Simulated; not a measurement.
# Charge state −2 of V_B-H1 in BP (F-43m), part 2 of 2

Aim: the structure, spin and electronic states of V_B-H1 in BP (F-43m) with charge −2. The model is a cell of 64 host atoms with 1 B taken out and 1 H put in.

Plane-wave PAW DFT, r2SCAN; relaxation and single points of a defect supercell at fixed charge in a uniform background.

So far. Step 2 (Relaxation, r2SCAN): Neighbours of the added atoms: H64: P8 1.59, P53 1.69, P31 2.64 Å.

## Step 3: Single point on the relaxed structure

Level of this step: plane-wave PAW DFT, r2SCAN; single point of a charged defect supercell on the structure relaxed with r2SCAN.

The relaxed structure is kept and the sampling changed to a 2×2×2 shifted mesh. This run also reports how far each state near the gap is spread, and the spin density at the nuclei.

The sampling is now a 2×2×2 shifted mesh.

Input file qm2_M2.point/input.yaml:

```yaml
crystal:
  checkpoint: "../qm2_M2.relax_smeared.run"
  host: checkpoint
total_charge: -2
basis:
  ecutwfc: 500
  xc_grid: 2
hamiltonian:
  xc: r2scan
kpoints:
  mp_grid: { grid: [2, 2, 2], shift: [0.5, 0.5, 0.5] }
magnetization:
  spin_polarized: true
  initial_magnetization: 2
  spin_locking: { lock_magnetization: hard }
scf:
  occupations: { method: fermi_dirac, width: 0.01 }
  max_iter: 80
output:
  forces: true
  eigenvalues: true
  charged_corrections:
    epsilon: 9.3
    static_epsilon: 9.45
    defect_position: [0.5, 0.5, 0.5]
  eigenstates: { localisation: true }
  populations: true
  efg: {}
checkpoint:
  read: "../qm2_M2.relax_smeared.run"
  write: "../qm2_M2.point.run"
  compress: false
  write_wavefunctions: false
  write_every: 100000
```

The run is started by

```
> dft run input.yaml --threads 4 --pin off --max-ram 7536MiB --backend cpu --events-out ev --progress --plain --runs-dir out
```

Numbers of over 12 decimals in the logs are rounded to 6 here.

What it wrote:

```text
[...]
Warning: the atoms were moved onto the symmetric positions of the space group found under crystal.symmetry.tolerance 1.0e-5 (fractional; [...]
[...]
Warning: checkpoint.read: the run can stay near the saved state's solution: 45 site(s) moved relative to the saved geometry (max |Δs| = 5.724e-6 fractional); [...]
crystal.checkpoint: the structure is that of <dir>, a `relax` run, at its step 19: its result, under r2scan at a charge of -2 e; 64 atoms read, 0 with a starting moment; crystal.structure_sha256 for this input is
[...]
Crystal: 64 atoms, lattice volume = 746.836 Å³
Basis set: ecut = 500 eV, 18949 PW (Γ), exchange–correlation on 144×144×144 points (8 copies of the dense FFT grid, shifted against one another)
Bands: 193, of which v1, the nominal top of the filled ones, is band 128 counted from 1 (127 counted from 0)
Symmetry: 2 space group operations
[...]
k-points: 3 of 8 (time reversal used)
[...]
Starting moments: Σ|m| = 2 μB on 64 of 64 sites; this step starts from the density that it was given
[...]
SCF iter  12: F=-29168.884924 eV  HF=-29168.884924 eV  |F-HF|=4.04e-10  |Δ(HF+E_count)|=   2.75e-9  Δρ=3.58e-7 (↑3.58e-7 ↓3.42e-7)  dr2=3.15e-9  dr2_τ=1.47e-10  dr2_m=4.69e-11  M=2.000 μB ∫|m|=2.094 μB  ethr=4.33e-12  ⟨swp⟩=3.0  Hψ=2126  notcnv=0
SCF 1 converged in 12 iterations: F = -29168.884924 eV  dr2 = 3.15e-9
[...]
this state was not tested for a lower state beside it, because the mixer in use, unlike msr1, does not test its closes by its own steps (another_mixer; see scf.mixing.algorithm and scf.lower_state_search)
SCF converged after 12 iterations
Magnetization: 2.0000 μB (129.0000 up, 127.0000 down)
Absolute magnetization: 2.0978 μB (∫|ρ↑−ρ↓|, with the PAW one-centre terms)
[...]
Per-site moments (μB) at R_I (Å): [(0.000771082, 0.808749), (0.00463883, 0.808729), (0.00463883, 0.808729), [... 61 left out ...]
Free energy (F): -29168.884924 eV
[...]
Internal energy: -29168.883807 eV  (E = F + TS)
E sigma→0 (E₀):  -29168.884365 eV
Entropy (-TS):   -0.001117 eV (-0.017 meV/atom)
Fermi energy:    10.301166 (↑ 10.969514, ↓ 9.498839) eV
[...]
--- Forces (eV/Å), atoms counted from 1 ---
  atom   1  B     -0.00122777     0.03769106     0.00122777
  atom   2  B      0.00541897     0.01020224    -0.04345219
  [... 5 atoms left out ...]
  atom   8  P     -0.10776355     0.24605644     0.10776355
  [... 3 atoms left out ...]
  atom  12  B      0.03411320     0.02817022    -0.03411320
  [... 15 atoms left out ...]
  atom  28  B     -0.00799213     0.10142280    -0.00512827
  [... 2 atoms left out ...]
  atom  31  P      0.27273866    -0.27118039     0.25847541
  [... 12 atoms left out ...]
  atom  44  B      0.00512827     0.10142280     0.00799213
  [... 1 atom left out ...]
  atom  46  P     -0.25847541    -0.27118039    -0.27273866
  [... 3 atoms left out ...]
  atom  50  B     -0.01049288     0.02743727     0.06041331
  [... 2 atoms left out ...]
  atom  53  P      0.12475024     0.26743576    -0.12475024
  [... 5 atoms left out ...]
  atom  59  B     -0.04555275     0.02593833     0.04555275
  [... 4 atoms left out ...]
  atom  64  H     -0.01799445     0.13179165     0.01799445
  max |Σ_I F_I| component: 5.85e-3 eV/Å
--- PAW observables at the nuclei: V_zz in 10²¹ V/m², potentials from the cell's mean, atoms counted from 1 ---
  [... 14 lines on atoms farther from the defect left out ...]
  atom   8  P  V_zz =    -3.891444   η = 0.0906   by run symmetry: allowed
            electrostatic potential = -1495.742957 V   contact ρ = 15992.041731 e/Å³   contact ρ_s (e/Å³): all electrons +0.135784, valence +0.127584
  [... 6 lines on atoms farther from the defect left out ...]
  atom  12  B  V_zz =    -0.104159   η = 0.0563   by run symmetry: allowed
[...]
atom  28  B  V_zz =    +0.186581   η = 0.6027   by run symmetry: allowed
[...]
atom  31  P  V_zz =    -2.568159   η = 0.4774   by run symmetry: allowed
[...]
atom  44  B  V_zz =    +0.186581   η = 0.6027   by run symmetry: allowed
[...]
atom  46  P  V_zz =    -2.568159   η = 0.4774   by run symmetry: allowed
[...]
atom  50  B  V_zz =    -0.203382   η = 0.5505   by run symmetry: allowed
[...]
atom  53  P  V_zz =    -4.880946   η = 0.0460   by run symmetry: allowed
[...]
atom  59  B  V_zz =    -0.165067   η = 0.1902   by run symmetry: allowed
[...]
atom  64  H  V_zz =    +0.511034   η = 0.1061   by run symmetry: allowed
[...]
--- Charged-cell corrections in eV (Makov–Payne, q = -2.000 e, ε = 9.300 of the electrons, 9.450 with the ions) ---
[...]
E_corr1          = +0.968416  (monopole, q²α_M/2εL)
  F Makov-Payne    = n/a  (the rows are of the electrons' constant alone; dft place-levels tells what screens the charge)
[...]
--- Band table (eV; the first three rows and the last of 6) ---
[...]
[... further k-points left out ...]
--- Löwdin populations: 64 sites ---
  site symbol       q [e]    m [muB]
     0      B      3.7065     0.0038
     1      B      3.7112     0.0134
  [... 5 atoms left out ...]
     7      P      4.4970     0.0114
  [... 3 atoms left out ...]
    11      B      3.7086     0.0311
  [... 15 atoms left out ...]
    27      B      3.7035     0.0411
  [... 2 atoms left out ...]
    30      P      4.5730     0.3497
  [... 12 atoms left out ...]
    43      B      3.7035     0.0411
  [... 1 atom left out ...]
    45      P      4.5730     0.3497
  [... 3 atoms left out ...]
    49      B      3.7090     0.0225
  [... 2 atoms left out ...]
    52      P      4.5559     0.0114
  [... 5 atoms left out ...]
    58      B      3.7070     0.0301
  [... 4 atoms left out ...]
    63      H      0.9895     0.0083
  spilling = 0.009263 (of n_electrons = 256.000000)
```

Run time: 2.1 min. Hardware: 4 threads of Arm Neoverse V2, shared host; peak memory 4 GiB.

Under r2SCAN at a 2×2×2 shifted mesh the largest force component on this structure is 0.27 eV/Å, so it isn't at rest in these settings.

States next to the filling edge at the first k-point, on the run's own zero (eigenstates.tsv). The participation number counts the atoms that a state is spread over, of 64; bands count from 0.

```csv
spin,band,energy (eV),occupation,participation,largest share on,share
down,121,7.692,1.00,45.0,B1,0.06
down,122,7.891,1.00,55.1,B28,0.02
down,123,8.335,1.00,35.7,P31,0.08
down,124,8.428,1.00,54.6,B25,0.03
down,125,8.484,1.00,24.7,P8,0.12
down,126,9.290,1.00,20.1,P53,0.13
down,127,10.023,0.00,9.2,P31,0.22
down,128,11.025,0.00,60.5,B4,0.02
down,129,11.045,0.00,60.2,P30,0.02
down,130,11.136,0.00,59.5,B1,0.03
down,131,11.556,0.00,62.2,P61,0.02
up,123,8.112,1.00,26.3,P31,0.10
up,124,8.344,1.00,50.2,P31,0.04
up,125,8.408,1.00,39.3,P8,0.08
up,126,9.146,1.00,19.4,P53,0.15
up,127,9.414,1.00,11.7,P31,0.19
up,128,10.931,0.98,60.5,B4,0.02
up,129,11.011,0.02,60.3,P30,0.02
up,130,11.105,0.00,59.6,B1,0.03
up,131,11.500,0.00,61.7,P61,0.02
up,132,11.537,0.00,62.6,P61,0.02
up,133,11.553,0.00,61.5,P60,0.02
```

Under r2SCAN at the first k-point of a 2×2×2 shifted mesh, the highest filled state is spin up, spread over 60 of 64 atoms, and the lowest empty one, 0.91 eV below it, is spin down, spread over 9 of 64 atoms.

Valence electrons by atom (Löwdin), nearest atoms first, with the excess over far atoms of the same element, which can also hold differences between inequivalent host sites (the log counts sites from 0):

```csv
atom,distance from the centre (Å),electrons,excess
H64,0.86,0.990,-
P53,1.98,4.556,0.294
P8,2.01,4.497,0.235
P31,2.03,4.573,0.311
P46,2.03,4.573,0.311
B28,3.19,3.704,-0.012
B44,3.19,3.704,-0.012
B59,3.20,3.707,-0.009
```

The largest moments in the atoms' spheres: P46 0.12, P31 0.12, B28 0.03, B44 0.03, P30 0.02, P47 0.02 μB.

Isotropic hyperfine couplings from the contact spin densities (Fermi contact term with core polarisation, no dipolar part), the largest:

```csv
atom,isotope,distance from the centre (Å),contact spin density (e/Å³),A (MHz)
P31,31P,2.03,2.02,271.0
P46,31P,2.03,2.02,271.0
P30,31P,4.95,0.345,46.2
P47,31P,4.95,0.345,46.2
P32,31P,4.96,0.325,43.7
P48,31P,4.96,0.325,43.7
P29,31P,4.97,0.319,42.8
P45,31P,4.97,0.319,42.8
B4,11B,5.55,0.251,26.7
B20,11B,5.55,0.251,26.6
```

From the caveats of place-levels on the r2SCAN run of this state at a 2×2×2 shifted mesh, each cut to its opening words:

- charge −2 (2 μB): it parts from the run at its places by a charge that spreads by about 3 Å along one vector (1.6 Å or more is wide), by its potential at epsilon 9.3, taken for [...]
- charge −2 (2 μB): its alignment with the host at atomic sites is doubtful: the mean over the far sites moves by -0.0728 eV from their farther parts to their nearer, more than [...]
- charge −2 (2 μB): the host's ions (past the first shell or, of a walk that freed a part, those that it held) aren't shown at rest: they stand up to 0.037 Å off their sites, 1.22 [...]
- charge −2 (2 μB): its displacements don't fall off away from the defect: farther atoms stand 0.012 Å off the host's places
- charge −2 (2 μB): its moments are held at its close (magnetization.spin_locking), by a field of 0.649 eV a Bohr magneton, and its energy and levels are of the state that this [...]
- charge −2 (2 μB): flagged: stability check not made

## Step 4: Outcome

```
charge                                                                 : −2
total moment                                                           : 2.00 μB, locked in the input
energy over the lowest state of this charge, uncorrected               : 1.16 eV
energy gained in the first finished relaxation of this state as set up : 1.88 eV, from the start as set up
largest displacement from the places given at the start                : 0.67 Å
atoms nearest to the centre                                            : H 0.86, P 1.98, P 2.01, P 2.03, P 2.03, B 3.19, B 3.19, B 3.20, B 3.20, B 3.22, B 3.22, B 3.23, B 3.23, B 3.23 Å
highest filled state at the first k-point                              : spin up, spread over 60 of 64 atoms
lowest empty state at the first k-point                                : 0.91 eV below it, spin down, spread over 9 of 64 atoms
```

**Reading.** At charge −2 the cell relaxes by 1.88 eV from its start (a figure that depends in part on that start) in its first finished relaxation; after the last one (r2SCAN) atoms stand up to 0.67 Å from the places given at the start; at the first k-point the highest filled state is spread over 60 of 64 atoms and the lowest empty one lies 0.91 eV below it. place-levels (r2SCAN) holds charge −2 at 0 μB (lowest) and 2 μB (1.08 eV over the lowest), and puts (0/−2) at 0.97 eV above the valence top, with a gap of 1.41 eV. Another run of this charge, with another spin or start, lies 1.16 eV lower under r2SCAN at a 2×2×2 shifted mesh, so this is not the ground state. The energy fell by 1.881 eV from the randomly displaced start; against the sites as typed, H64 ends farthest off, by 0.67 Å, once the mean shift is taken out. Under r2SCAN the spin or a carrier reads as spread out; as far as it is, those hyperfine couplings shrink as the cell grows and aren't those of a centre alone. Limits: r2SCAN makes the gap too small and tends to spread out bound carriers; force components of up to 0.27 eV/Å remain in a run at the final settings.

[Logs are printed without paths, hosts, clocks, repeated set-up lines and the standing remarks that a program may print on its own settings, such as how far it seeks lower states.]

[Hosts, paths, dates, database ids (printed as entryN), source tags and the programs' standing remarks are cut or masked in the printed files.]

[A defect's name tells the site on which it was built; relaxed atoms can leave that site.]

[For some hosts the program warned that the k-mesh of the response run may be too coarse for force constants and the static dielectric constant; such warnings are not shown here.]
